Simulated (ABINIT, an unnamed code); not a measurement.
# MgF2 (Sellaite): G0W0 on several meshes in ABINIT, part 2 of 2

Wanted: mesh dependence of G0W0 for MgF2 (Sellaite).

ABINIT 10.8.3; PBE and many-body steps on it, plane waves. Known limits of the many-body steps: not at the basis limit; coarse k mesh.

So far. Step 4 (4×4×4): The gap on the mesh goes from 7.15 eV to 11.13 eV, a correction of +3.98 eV. Step 5 (Empty states on the mesh, 2×2×4 mesh, 113 bands): On this mesh the gap is 7.152 eV.

## Step 7: 2×2×4

This step: G0W0 on PBE, plane waves, norm-conserving pseudopotentials.

run.abi

```
acell 3*1.0 Angstrom
rprim 
  4.625000000000 0.000000000000 0.000000000000
  0.000000000000 4.625000000000 0.000000000000
  0.000000000000 0.000000000000 3.052000000000
ntypat 2
znucl 12 9
natom 6
typat 1 1 2 2 2 2
xred 
  0.000000000000 0.000000000000 0.000000000000
  0.500000000000 0.500000000000 0.500000000000
  0.303000000000 0.303000000000 0.000000000000
  0.197000000000 0.803000000000 0.500000000000
  0.697000000000 0.697000000000 0.000000000000
  0.803000000000 0.197000000000 0.500000000000
pp_dirpath "pseudos"
pseudos "Mg.upf, F.upf"
ecut 38
ngkpt 2 2 4
nshiftk 1
shiftk 0 0 0
kptopt 1
chksymbreak 0
istwfk *1
occopt 1
irdwfk 1
optdriver 4
nband 103
gwcalctyp 0
ecutsigx 38
symsigma 1
nkptgw 1
kptgw 
  0.0000000000 0.0000000000 0.0000000000
bdgw 
  22 27
ecuteps 5.2
irdscr 1
ppmodel 1
indata_prefix "in"
outdata_prefix "out"
tmpdata_prefix "tmp"
```

The run is started by

```console
OMP_NUM_THREADS=1 mpirun -n 4 abinit run.abi > log
```

Numbers of over 12 decimals in the logs are rounded to 6 here.

Log:

```text
.Version 10.8.3 of ABINIT. v10.8.2 released Aug 2026.

 Symmetries : space group P4_2/m n m (#136); Bravais tP (primitive tetrag.)
[... echo of the input left out ...]
== DATASET  1 ==================================================================
-   mpi_nproc: 4, omp_nthreads: 1 (-1 if OMP is not activated)

--- !DatasetInfo
iteration_state: {dtset: 1, }
dimensions: {natom: 6, nkpt: 9, mband: 103, nsppol: 1, nspinor: 1, nspden: 1, mpw: 4960, }
cutoff_energies: {ecut:  38.0, pawecutdg:  -1.0, }
electrons: {nelect:   4.80000000E+01, charge:   0.00000000E+00, occopt:   1.00000000E+00, tsmear:   1.00000000E-02, }

 SIGMA: Calculation of the GW corrections

 Based on a program developped by R.W. Godby, V. Olevano, G. Onida, and L. Reining.
 Incorporated in ABINIT by V. Olevano, G.-M. Rignanese, and M. Torrent.
.Using double precision arithmetic ; gwpc =  8

[... cell and pseudopotentials left out ...]
--------------------------------------------------------------------------------

 ==== K-mesh for the wavefunctions ====
 Number of points in the irreducible wedge :     9
[... list of points left out ...]
 Together with 16 symmetry operations and time-reversal symmetry
 yields    16 points in the full Brillouin Zone.

 ==== Q-mesh for screening function ====
 Number of points in the irreducible wedge :     9
[... list of points left out ...]
 Together with 16 symmetry operations and time-reversal symmetry
 yields    16 points in the full Brillouin Zone.

 vcoul_init : cutoff-mode = AUXILIARY_FUNCTION
 q-points for optical limit:   1
     1)      0.000010    0.000020    0.000030
 setmesh: FFT mesh size selected  =    50x   50x   36
          total number of points  =        90000

 Number of electrons calculated from density =   48.0000; Expected =   48.0000
[...]
number of k-points in BZ                           16
 number of q-points in BZ                           16
 number of frequencies for dSigma/dE                 9
 frequency step for dSigma/dE [eV]                0.25
 number of omega for Sigma on real axis              0
 max omega for Sigma on real axis  [eV]           0.00
 zcut for avoiding poles [eV]                     0.10

 EPSILON^-1 parameters (SCR file):
 dimension of the eps^-1 matrix on file            257
 dimension of the eps^-1 matrix used               257
 number of plane-waves for wavefunctions          4905
 number of bands                                   103
 number of q-points in IBZ                           9
 number of frequencies                               2
 number of real frequencies                          1
 number of imag frequencies                          1

 matrix elements of self-energy operator (all in [eV])

 Perturbative Calculation

--- !SelfEnergy_ee
iteration_state: {dtset: 1, }
kpoint     : [   0.000,    0.000,    0.000, ]
spin       : 1
KS_gap     :    7.151
QP_gap     :   11.098
Delta_QP_KS:    3.946
data: !SigmaeeData |
     Band     E0 <VxcDFT>   SigX SigC(E0)      Z dSigC/dE  Sig(E)    E-E0       E
       22  -0.260 -23.180 -30.753   4.844   0.836  -0.196 -25.461  -2.282  -2.541
       23  -0.260 -23.180 -30.753   4.844   0.836  -0.196 -25.461  -2.282  -2.541
       24   0.068 -23.230 -30.906   4.933   0.835  -0.198 -25.519  -2.289  -2.221
       25   7.219 -11.042  -6.514  -2.689   0.901  -0.110  -9.385   1.657   8.876
       26  12.373 -10.208  -5.014  -2.965   0.900  -0.111  -8.202   2.006  14.379
       27  12.373 -10.208  -5.014  -2.965   0.900  -0.111  -8.202   2.006  14.379

== END DATASET(S) ==============================================================
================================================================================

 -outvars: echo values of variables after computation  --------
           etotal      0.0000000000E+00
            nband         103
             nkpt           9
          spgroup         136
 [... the other variables as echoed above ...]

 Calculation completed.
```

Numbers from this step:

```
G0W0 gap on the points computed              : 11.10 eV
starting gap on the mesh                     : 7.152 eV
k of the valence top                         : 0, 0, 0
k of the conduction bottom                   : 0, 0, 0
Z at the valence top                         : 0.835
Z at the conduction bottom                   : 0.901
least direct G0W0 gap on the computed points : 11.10 eV
```

Against G0W0 in ABINIT (4×4×4 mesh, 103 bands, screening to 141.5 eV, Godby-Needs plasmon pole), the gap moves by −0.038 eV.

## Step 8: Empty states on the mesh, 4×4×6 mesh, 113 bands

This step: DFT, PBE, plane waves, norm-conserving pseudopotentials.

Edit run.abi of step 7 so:

```diff
@@ -19,3 +19,3 @@
 ecut 38
-ngkpt 2 2 4
+ngkpt 4 4 6
 nshiftk 1
@@ -24,18 +24,10 @@
 chksymbreak 0
+iscf -2
+irdden 1
 istwfk *1
-occopt 1
-irdwfk 1
-optdriver 4
-nband 103
-gwcalctyp 0
-ecutsigx 38
-symsigma 1
-nkptgw 1
-kptgw 
-  0.0000000000 0.0000000000 0.0000000000
-bdgw 
-  22 27
-ecuteps 5.2
-irdscr 1
-ppmodel 1
+nband 113
+nbdbuf 10
+tolwfr 1e-09
+nstep 60
+prtvol 0
 indata_prefix "in"
```

Log:

```text
.Version 10.8.3 of ABINIT. v10.8.2 released Aug 2026.

 Symmetries : space group P4_2/m n m (#136); Bravais tP (primitive tetrag.)
[... echo of the input left out ...]
== DATASET  1 ==================================================================
-   mpi_nproc: 4, omp_nthreads: 1 (-1 if OMP is not activated)

--- !DatasetInfo
iteration_state: {dtset: 1, }
dimensions: {natom: 6, nkpt: 24, mband: 113, nsppol: 1, nspinor: 1, nspden: 1, mpw: 4972, }
cutoff_energies: {ecut:  38.0, pawecutdg:  -1.0, }
[...]
2.33655    2.36487    2.36487    2.38049    2.38049    2.40900    2.42382    2.47704
   2.48201    2.50130    2.51144    2.51144    2.51511    2.55976    2.57964    2.58436
   2.58642
 prteigrs : prtvol=0 or 1, do not print more k-points.

== END DATASET(S) ==============================================================
================================================================================

 -outvars: echo values of variables after computation  --------
            nband         113
             nkpt          24
          spgroup         136
 [... the other variables as echoed above ...]

 Calculation completed.
```

This step gave:

```yaml
gap: 7.152 eV
k_of_the_valence_top: 0, 0, 0
k_of_the_conduction_bottom: 0, 0, 0
least_direct_gap: 7.152 eV
k_points_computed: 24
lowest_point_of_the_top_converged_band_above_the_valence_top: 62.1350 eV
```

On this mesh the gap is 7.152 eV.

## Step 9: Screening, 4×4×6 mesh, 103 bands, screening to 141.5 eV

This step: RPA screening on PBE, plane waves, norm-conserving pseudopotentials.

Edit run.abi of step 8 so:

```diff
@@ -24,10 +24,11 @@
 chksymbreak 0
-iscf -2
-irdden 1
 istwfk *1
-nband 113
-nbdbuf 10
-tolwfr 1e-09
-nstep 60
-prtvol 0
+occopt 1
+irdwfk 1
+optdriver 3
+nband 103
+ecuteps 5.2
+inclvkb 2
+awtr 1
+symchi 1
 indata_prefix "in"
```

Log:

```text
.Version 10.8.3 of ABINIT. v10.8.2 released Aug 2026.

 Symmetries : space group P4_2/m n m (#136); Bravais tP (primitive tetrag.)
[... echo of the input left out ...]
== DATASET  1 ==================================================================
-   mpi_nproc: 4, omp_nthreads: 1 (-1 if OMP is not activated)

--- !DatasetInfo
iteration_state: {dtset: 1, }
dimensions: {natom: 6, nkpt: 24, mband: 103, nsppol: 1, nspinor: 1, nspden: 1, mpw: 4972, }
cutoff_energies: {ecut:  38.0, pawecutdg:  -1.0, }
[...]
--------------------------------------------------------------------------------
[... chi0 elements left out ...]
 For q-point:  0.000010 0.000020 0.000030
  dielectric constant =   1.9392
  dielectric constant without local fields =   2.0325

  Average fulfillment of the sum rule on Im[epsilon] for q-point    1 :     41.61  [%]
[... wings left out ...]
  q-point number  2        q = ( 0.250000, 0.000000, 0.000000) [r.l.u.]
--------------------------------------------------------------------------------
[... chi0 elements left out ...]
  Average fulfillment of the sum rule on Im[epsilon] for q-point    2 :     52.93  [%]

 [... 22 further q-points ...]
```

This step gave:

| Property | Result |
| --- | --- |
| ε∞ with local fields, on this mesh, along the program's q direction | 1.939 |
| the same without local fields | 2.033 |
| plasma frequency | 31.84 eV |
| plane waves in the screening matrix | 257 |

## Step 10: 4×4×6

This step: G0W0 on PBE, plane waves, norm-conserving pseudopotentials.

Edit run.abi of step 9 so:

```diff
@@ -27,8 +27,15 @@
 irdwfk 1
-optdriver 3
+optdriver 4
 nband 103
+gwcalctyp 0
+ecutsigx 38
+symsigma 1
+nkptgw 1
+kptgw 
+  0.0000000000 0.0000000000 0.0000000000
+bdgw 
+  22 27
 ecuteps 5.2
-inclvkb 2
-awtr 1
-symchi 1
+irdscr 1
+ppmodel 1
 indata_prefix "in"
```

Log:

```text
.Version 10.8.3 of ABINIT. v10.8.2 released Aug 2026.

 Symmetries : space group P4_2/m n m (#136); Bravais tP (primitive tetrag.)
[... echo of the input left out ...]
== DATASET  1 ==================================================================
-   mpi_nproc: 4, omp_nthreads: 1 (-1 if OMP is not activated)

--- !DatasetInfo
iteration_state: {dtset: 1, }
dimensions: {natom: 6, nkpt: 24, mband: 103, nsppol: 1, nspinor: 1, nspden: 1, mpw: 4972, }
cutoff_energies: {ecut:  38.0, pawecutdg:  -1.0, }
[...]
25   7.219 -11.043  -6.589  -2.695   0.900  -0.111  -9.460   1.584   8.803
       26  12.373 -10.209  -5.036  -2.997   0.899  -0.112  -8.253   1.956  14.329
       27  12.373 -10.209  -5.036  -2.997   0.899  -0.112  -8.253   1.956  14.329

== END DATASET(S) ==============================================================
================================================================================

 -outvars: echo values of variables after computation  --------
           etotal      0.0000000000E+00
            nband         103
             nkpt          24
          spgroup         136
 [... the other variables as echoed above ...]

 Calculation completed.
```

Numbers from this step:

```
G0W0 gap on the points computed              : 11.16 eV
starting gap on the mesh                     : 7.152 eV
k of the valence top                         : 0, 0, 0
k of the conduction bottom                   : 0, 0, 0
least direct G0W0 gap on the computed points : 11.16 eV
```

Against G0W0 in ABINIT (4×4×4 mesh, 103 bands, screening to 141.5 eV, Godby-Needs plasmon pole), the gap moves by +0.028 eV.

## Step 11: The runs together

```csv
run,mesh,bands,screening cutoff (eV),DFT gap (eV),gap on the mesh (eV),direct (eV),ε∞ used
4×4×4,4×4×4,103,141.5,7.151,11.135,11.135,1.94
2×2×4,2×2×4,103,141.5,7.152,11.097,11.097,1.94
4×4×6,4×4×6,103,141.5,7.152,11.163,11.163,1.94
```

## Step 12: Results

```json
{"4×4×4": "11.135 eV", "2×2×4": "11.097 eV", "4×4×6": "11.163 eV", "known limits": "not at the basis limit; coarse k mesh"}
```

In words: 2×2×4: −0.038 eV against 4×4×4. 4×4×6: +0.028 eV against 4×4×4. Bands and cutoff are finite, so the gap is not at the basis limit. The miss can reach some tenths of an eV and take either sign; the mesh is an error of its own. In the G0W0 runs levels were corrected at 1 k point alone, so a gap called «on the mesh» is the least over those, and an edge elsewhere would be missed. The 4×4×4 mesh is coarse for this cell, which bears on the long-range parts of exchange and screening.

[Paths, hosts, dates, memory and timing lines, banners, echoed tables and standing remarks are left out of the program output.]

[Logs are printed without paths, hosts, clocks, repeated set-up lines and the standing remarks that a program may print on its own settings, such as how far it seeks lower states.]

[Runs of the session that timed out or met a known fault of the program may be left out.]

[Hosts, paths, dates, database ids (printed as entryN), source tags and the programs' standing remarks are cut or masked in the printed files.]

[G0W0 gaps are taken among the corrected bands and points alone; a level outside them can change the order at an edge.]

[Where the unnamed code stands beside ABINIT at settings called matched, ABINIT's density can come from a denser mesh and the files from another edition; pairs whose starting gaps differed by over 0.03 eV were left out, so agreement reads better than it is.]
